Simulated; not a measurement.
# Calculated records

```cif
data_ba
_symmetry_space_group_name_H-M 'Im-3m'
_symmetry_Int_Tables_number 229
_cell_length_a 5.0204
_cell_length_b 5.0204
_cell_length_c 5.0204
_cell_angle_alpha 90.000
_cell_angle_beta 90.000
_cell_angle_gamma 90.000
_cell_volume 126.54
loop_
_atom_site_label
_atom_site_type_symbol
_atom_site_symmetry_multiplicity
_atom_site_Wyckoff_symbol
_atom_site_fract_x
_atom_site_fract_y
_atom_site_fract_z
_atom_site_occupancy
Ba1 Ba 2 a 0.00000 0.00000 0.00000 1
_calc_subject 'Ba (bcc): relaxation for a chemical potential'
_calc_method 'plane-wave PAW DFT, PBE; relaxation of a reference phase for chemical potentials; PAW set soft_1'
_calc_program 'unnamed code'
_calc_settings 'cutoff 420 eV, 11×11×11 k-mesh, smearing width 0.05 eV, PAW set soft 1'
_calc_cost '1 run, 5.6 s in all on 2 threads of Arm Neoverse V2, shared host (the runs of this entry)'
_calc_volume_per_atom_start_and_end '62.50 and 63.27 Å³'
_calc_cell_vectors_at_the_end_lengths '4.348, 4.348, 4.348 Å'
```

[Logs are printed without paths, hosts, clocks, repeated set-up lines and the standing remarks that a program may print on its own settings, such as how far it seeks lower states.]

[Hosts, paths, dates, database ids (printed as entryN), source tags and the programs' standing remarks are cut or masked in the printed files.]
